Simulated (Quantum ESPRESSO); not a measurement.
**FePt3 (Isoferroplatinum): which magnetic order is lowest**

Does FePt3 (Isoferroplatinum) prefer parallel or opposed moments, or none?

Program: Quantum ESPRESSO 7.5. Level of theory: PBE; plane waves with GBRV 1.5 PBE potentials, no spin-orbit coupling. Results are calculated unless marked as measured.

## Step 1: Starting point

It takes space group Pm-3m (No. 221, cubic). The conventional cell has a = 3.864 Å, b = 3.864 Å, c = 3.864 Å, α = 90.00°, β = 90.00°, γ = 90.00°. Fe has 12 Pt at 2.73 Å nearest. Nearest to Pt lie 4 Fe at 2.73 Å and 8 Pt at 2.73 Å. Farther neighbours are not listed.

The cell comes from the Crystallography Open Database.

## Step 2: Start 1: ferro +

The signs are those of the starting moments on the seeded atoms, the atoms that are given a moment.

The input, pw.in:

```
&CONTROL
  calculation = 'scf'
  prefix = 'pwscf'
  outdir = './tmp'
  pseudo_dir = './pseudo'
  disk_io = 'nowf'
/
&SYSTEM
  ibrav = 0
  celldm(1) = 8
  nat = 4
  ntyp = 2
  ecutwfc = 40
  ecutrho = 280
  nbnd = 43
  occupations = 'smearing'
  smearing = 'fd'
  degauss = 0.00367493
  nspin = 2
  starting_magnetization(1) = 0.175
  starting_magnetization(2) = 0
/
&ELECTRONS
  conv_thr = 8d-09
  electron_maxstep = 150
  mixing_beta = 0.3
/
ATOMIC_SPECIES
Fe     55.8450 fe_pbe_v1.5.uspp.F.UPF
Pt    195.0840 pt_pbe_v1.4.uspp.F.UPF
CELL_PARAMETERS alat
   0.9127377181942    0.0000000000000    0.0000000000000
   0.0000000000000    0.9127377181942    0.0000000000000
   0.0000000000000    0.0000000000000    0.9127377181942
ATOMIC_POSITIONS crystal
Fe      0.0000000000    0.0000000000    0.0000000000
Pt      0.0000000000    0.5000000000    0.5000000000
Pt      0.5000000000    0.0000000000    0.5000000000
Pt      0.5000000000    0.5000000000    0.0000000000
K_POINTS automatic
8 8 8 0 0 0
```

The run is started by

```
$ OMP_NUM_THREADS=1 mpirun -n 4 pw.x -nk 4 -in pw.in > pw.out
```

The program printed:

```text
Program PWSCF v.7.5 starts

     Message from routine setup:
     using ibrav=0 with symmetry is DISCOURAGED, use correct ibrav instead

     K-points division:     npool     =       4
     Subspace diagonalization in iterative solution of the eigenvalue problem:

     G-vector sticks info
     --------------------
     sticks:   dense  smooth     PW     G-vecs:    dense   smooth      PW
     Sum        1201     673    213                31031    13301    2325

     Using Slab Decomposition

     bravais-lattice index     =            0
     lattice parameter (alat)  =       8.0000  a.u.
     unit-cell volume          =     389.3211 (a.u.)^3
     number of atoms/cell      =            4
     number of atomic types    =            2
     number of electrons       =        64.00
     number of Kohn-Sham states=           43
     kinetic-energy cutoff     =      40.0000  Ry
     charge density cutoff     =     280.0000  Ry
     scf convergence threshold =      8.0E-09
     mixing beta               =       0.3000
     number of iterations used =            8  plain     mixing
     Exchange-correlation=  SLA  PW   PBX  PBC
                           (   1   4   3   4   0   0   0)

     celldm(1)=   8.000000  celldm(2)=   0.000000  celldm(3)=   0.000000
     celldm(4)=   0.000000  celldm(5)=   0.000000  celldm(6)=   0.000000

     crystal axes: (cart. coord. in units of alat)
               a(1) = (   0.912738   0.000000   0.000000 )
               a(2) = (   0.000000   0.912738   0.000000 )
               a(3) = (   0.000000   0.000000   0.912738 )

     reciprocal axes: (cart. coord. in units 2 pi/alat)
               b(1) = (  1.095605  0.000000  0.000000 )
               b(2) = (  0.000000  1.095605  0.000000 )
               b(3) = (  0.000000  0.000000  1.095605 )

     PseudoPot. # 1 for Fe read from file:
     fe_pbe_v1.5.uspp.F.UPF
     Pseudo is Ultrasoft + core correction, Zval = 16.0
     Generated by new atomic code, or converted to UPF format
     Using radial grid of  861 points,  6 beta functions with:
                l(1) =   0
                l(2) =   0
                l(3) =   1
                l(4) =   1
                l(5) =   2
                l(6) =   2
     Q(r) pseudized with  8 coefficients,  rinner =    1.000   1.000   1.000
                                                       1.000   1.000

     PseudoPot. # 2 for Pt read from file:
     pt_pbe_v1.4.uspp.F.UPF
     Pseudo is Ultrasoft + core correction, Zval = 16.0
     Generated by new atomic code, or converted to UPF format
     Using radial grid of  985 points,  6 beta functions with:
                l(1) =   0
                l(2) =   0
                l(3) =   1
                l(4) =   1
                l(5) =   2
                l(6) =   2
     Q(r) pseudized with  8 coefficients,  rinner =    1.300   1.300   1.300
                                                       1.300   1.300

     atomic species   valence    mass     pseudopotential
     Fe               16.00    55.84500     Fe( 1.00)
     Pt               16.00   195.08400     Pt( 1.00)

     Starting magnetic structure
     atomic species   magnetization
     Fe              0.175
     Pt              0.000

     48 Sym. Ops., with inversion, found

   Cartesian axes

     site n.     atom                  positions (alat units)
         1        Fe     tau(   1) = (   0.0000000   0.0000000   0.0000000  )
         2        Pt     tau(   2) = (   0.0000000   0.4563689   0.4563689  )
         3        Pt     tau(   3) = (   0.4563689   0.0000000   0.4563689  )
         4        Pt     tau(   4) = (   0.4563689   0.4563689   0.0000000  )

     number of k points=    35  Fermi-Dirac smearing, width (Ry)=  0.0037
                       cart. coord. in units 2pi/alat
        k(    1) = (   0.0000000   0.0000000   0.0000000), wk =   0.0019531
        k(    2) = (   0.0000000   0.0000000   0.1369506), wk =   0.0117188
        k(    3) = (   0.0000000   0.0000000   0.2739012), wk =   0.0117188
        k(    4) = (   0.0000000   0.0000000   0.4108519), wk =   0.0117188
        k(    5) = (   0.0000000   0.0000000  -0.5478025), wk =   0.0058594
        [... 30 further k-points ...]

     Dense  grid:    31031 G-vectors     FFT dimensions: (  40,  40,  40)

     Smooth grid:    13301 G-vectors     FFT dimensions: (  30,  30,  30)

     Check: negative core charge=   -0.000014
     Generating pointlists ...
     new r_m :   0.2662 (alat units)  2.1298 (a.u.) for type    1
     new r_m :   0.2662 (alat units)  2.1298 (a.u.) for type    2

     Initial potential from superposition of free atoms

     starting charge      61.5000, renormalised to      64.0000

     negative rho (up, down):  2.784E-01 2.785E-01
     Starting wfcs are   49 randomized atomic wfcs

     Self-consistent Calculation

     iteration #  1     ecut=    40.00 Ry     beta= 0.30
     Davidson diagonalization with overlap
     ethr =  1.00E-02,  avg # of iterations =  3.3

     negative rho (up, down):  2.617E-01 2.613E-01

     total energy              =    -878.15180290 Ry
     estimated scf accuracy    <      14.31568646 Ry

     total magnetization       =     0.82 Bohr mag/cell
     absolute magnetization    =     0.86 Bohr mag/cell

     iteration #  2     ecut=    40.00 Ry     beta= 0.30
     Davidson diagonalization with overlap
     ethr =  1.00E-02,  avg # of iterations =  2.3

     negative rho (up, down):  2.619E-01 2.615E-01

     total energy              =    -881.05261929 Ry
     estimated scf accuracy    <      31.87876654 Ry

     total magnetization       =     0.09 Bohr mag/cell
     absolute magnetization    =     0.13 Bohr mag/cell

     iteration #  3     ecut=    40.00 Ry     beta= 0.30
     Davidson diagonalization with overlap
     ethr =  1.00E-02,  avg # of iterations =  2.6

     negative rho (up, down):  2.586E-01 2.559E-01

     total energy              =    -882.12073215 Ry
     estimated scf accuracy    <       1.37124941 Ry

     total magnetization       =     3.83 Bohr mag/cell
     absolute magnetization    =     3.86 Bohr mag/cell

     [... further iterations left out ...]

     iteration # 15     ecut=    40.00 Ry     beta= 0.30
     Davidson diagonalization with overlap
     ethr =  1.23E-07,  avg # of iterations =  1.0

     negative rho (up, down):  2.575E-01 2.480E-01

     total energy              =    -882.48978337 Ry
     estimated scf accuracy    <       0.00000473 Ry

     total magnetization       =     4.27 Bohr mag/cell
     absolute magnetization    =     4.48 Bohr mag/cell

     iteration # 16     ecut=    40.00 Ry     beta= 0.30
     Davidson diagonalization with overlap
     ethr =  7.38E-09,  avg # of iterations =  1.5

     negative rho (up, down):  2.575E-01 2.480E-01

     total energy              =    -882.48978392 Ry
     estimated scf accuracy    <       0.00000014 Ry

     total magnetization       =     4.27 Bohr mag/cell
     absolute magnetization    =     4.48 Bohr mag/cell

     iteration # 17     ecut=    40.00 Ry     beta= 0.30
     Davidson diagonalization with overlap
     ethr =  2.21E-10,  avg # of iterations =  3.0

     negative rho (up, down):  2.575E-01 2.480E-01

     total energy              =    -882.48978397 Ry
     estimated scf accuracy    <       0.00000001 Ry

     total magnetization       =     4.27 Bohr mag/cell
     absolute magnetization    =     4.48 Bohr mag/cell

     iteration # 18     ecut=    40.00 Ry     beta= 0.30
     Davidson diagonalization with overlap
     ethr =  1.73E-11,  avg # of iterations =  2.9

     negative rho (up, down):  2.575E-01 2.480E-01

     Magnetic moment per site  (integrated on atomic sphere of radius R)
     atom   1 (R=0.266)  charge= 14.7465  magn=  3.2779
     atom   2 (R=0.266)  charge= 13.9787  magn=  0.3526
     atom   3 (R=0.266)  charge= 13.9787  magn=  0.3526
     atom   4 (R=0.266)  charge= 13.9787  magn=  0.3526

     End of self-consistent calculation

     [... lines left out ...]
     the Fermi energy is    21.6290 ev

!    total energy              =    -882.48978399 Ry
     estimated scf accuracy    <          4.2E-10 Ry
     smearing contrib. (-TS)   =      -0.00279939 Ry
     internal energy E=F+TS    =    -882.48698460 Ry

     The total energy is F=E-TS. E is the sum of the following terms:
     one-electron contribution =    -184.21948036 Ry
     hartree contribution      =     144.81809268 Ry
     xc contribution           =    -200.11628187 Ry
     ewald contribution        =    -642.96931505 Ry

     total magnetization       =     4.27 Bohr mag/cell
     absolute magnetization    =     4.48 Bohr mag/cell

     convergence has been achieved in  18 iterations

=------------------------------------------------------------------------------=
   JOB DONE.
=------------------------------------------------------------------------------=
```

The job ended after 29 s (4 MPI ranks of Arm Neoverse V2, shared host; peak memory 0.43 GiB).

Spin moment in the atom's sphere by atom:

```csv
atom,spin moment in the atom's sphere (μB)
Fe1,3.28
Pt2,0.35
Pt3,0.35
Pt4,0.35
```

Read from the output:

| Quantity | Value |
| --- | --- |
| smearing term TS | 0.03809 eV |
| magnetization | 4.275 μB |
| absolute magnetization | 4.48 μB |
| final state | ferromagnetic |

Spin density in the ac plane at fractional y = 0.000, with atoms of Fe and Pt within 0.2 Å of it.

Values in e/Å³, 14 rows by 14 columns, each cell a mean:
```
 5.2  3.0  0.8  0.2  0.0  0.0  0.0  0.0  0.0  0.0  0.1  0.3  1.3  3.7
 1.9  1.1  0.3  0.1  0.0  0.0  0.0  0.0  0.0  0.0  0.0  0.1  0.5  1.3
 0.4  0.2  0.1  0.0  0.0  0.0  0.0  0.0  0.0  0.0  0.0  0.0  0.1  0.3
 0.1  0.1  0.0  0.0  0.0  0.0  0.0  0.0  0.0  0.0  0.0  0.0  0.0  0.1
 0.0  0.0  0.0  0.0  0.0  0.1  0.1  0.1  0.1  0.1  0.0  0.0  0.0  0.0
 0.0  0.0  0.0  0.0  0.1  0.1  0.1  0.1  0.1  0.1  0.0  0.0  0.0  0.0
 0.0  0.0  0.0  0.0  0.1  0.1  0.0 -0.1  0.1  0.1  0.0  0.0  0.0  0.0
 0.0  0.0  0.0  0.0  0.1  0.1  0.1  0.0  0.1  0.1  0.0  0.0  0.0  0.0
 0.0  0.0  0.0  0.0  0.0  0.1  0.1  0.1  0.1  0.1  0.0  0.0  0.0  0.0
 0.1  0.0  0.0  0.0  0.0  0.0  0.1  0.1  0.1  0.0  0.0  0.0  0.0  0.0
 0.2  0.2  0.1  0.0  0.0  0.0  0.0  0.0  0.0  0.0  0.0  0.0  0.1  0.2
 1.1  0.7  0.2  0.1  0.0  0.0  0.0  0.0  0.0  0.0  0.0  0.1  0.3  0.8
 4.4  2.4  0.7  0.2  0.0  0.0  0.0  0.0  0.0  0.0  0.1  0.2  1.1  3.0
 6.8  4.4  1.1  0.2  0.1  0.0  0.0  0.0  0.0  0.0  0.1  0.4  1.9  5.2
```
Columns run along a (3.9 Å), rows up along c (3.9 Å). Atoms in or near the plane, at fractional coordinates: Fe at (0.00, 0.00), Pt at (0.50, 0.50).

Valence density in the ac plane at fractional y = 0.000, with atoms of Fe and Pt within 0.2 Å of it. It is the smooth field of the valence electrons, not physical close to the nuclei.

Ten steps, logarithmic in the rise over the least value, from '0' (-6 e/Å³) to '9' (21 e/Å³), each cell a mean:
```
99766666666789
88766666666678
77666666666667
66666777776666
66667778777666
66667887877666
66677870787666
66677887877666
66667788877666
66666777776666
76666677666666
77766666666677
99766666666789
99776666666789
```
Columns run along a (3.9 Å), rows up along c (3.9 Å). Atoms in or near the plane, at fractional coordinates: Fe at (0.00, 0.00), Pt at (0.50, 0.50).

[end of part 1 of 2]

[Logs and program files are shortened in this print: banners, set-up blocks, solver, clock and traceback lines can be left out without a mark of their own.]

[Logs are printed without paths, hosts, clocks, repeated set-up lines and the standing remarks that a program may print on its own settings, such as how far it seeks lower states.]

[Hosts, paths, dates, database ids (printed as entryN), source tags and the programs' standing remarks are cut or masked in the printed files.]

[Where a cell is said to come from a database of computed structures, the database is the Materials Project.]
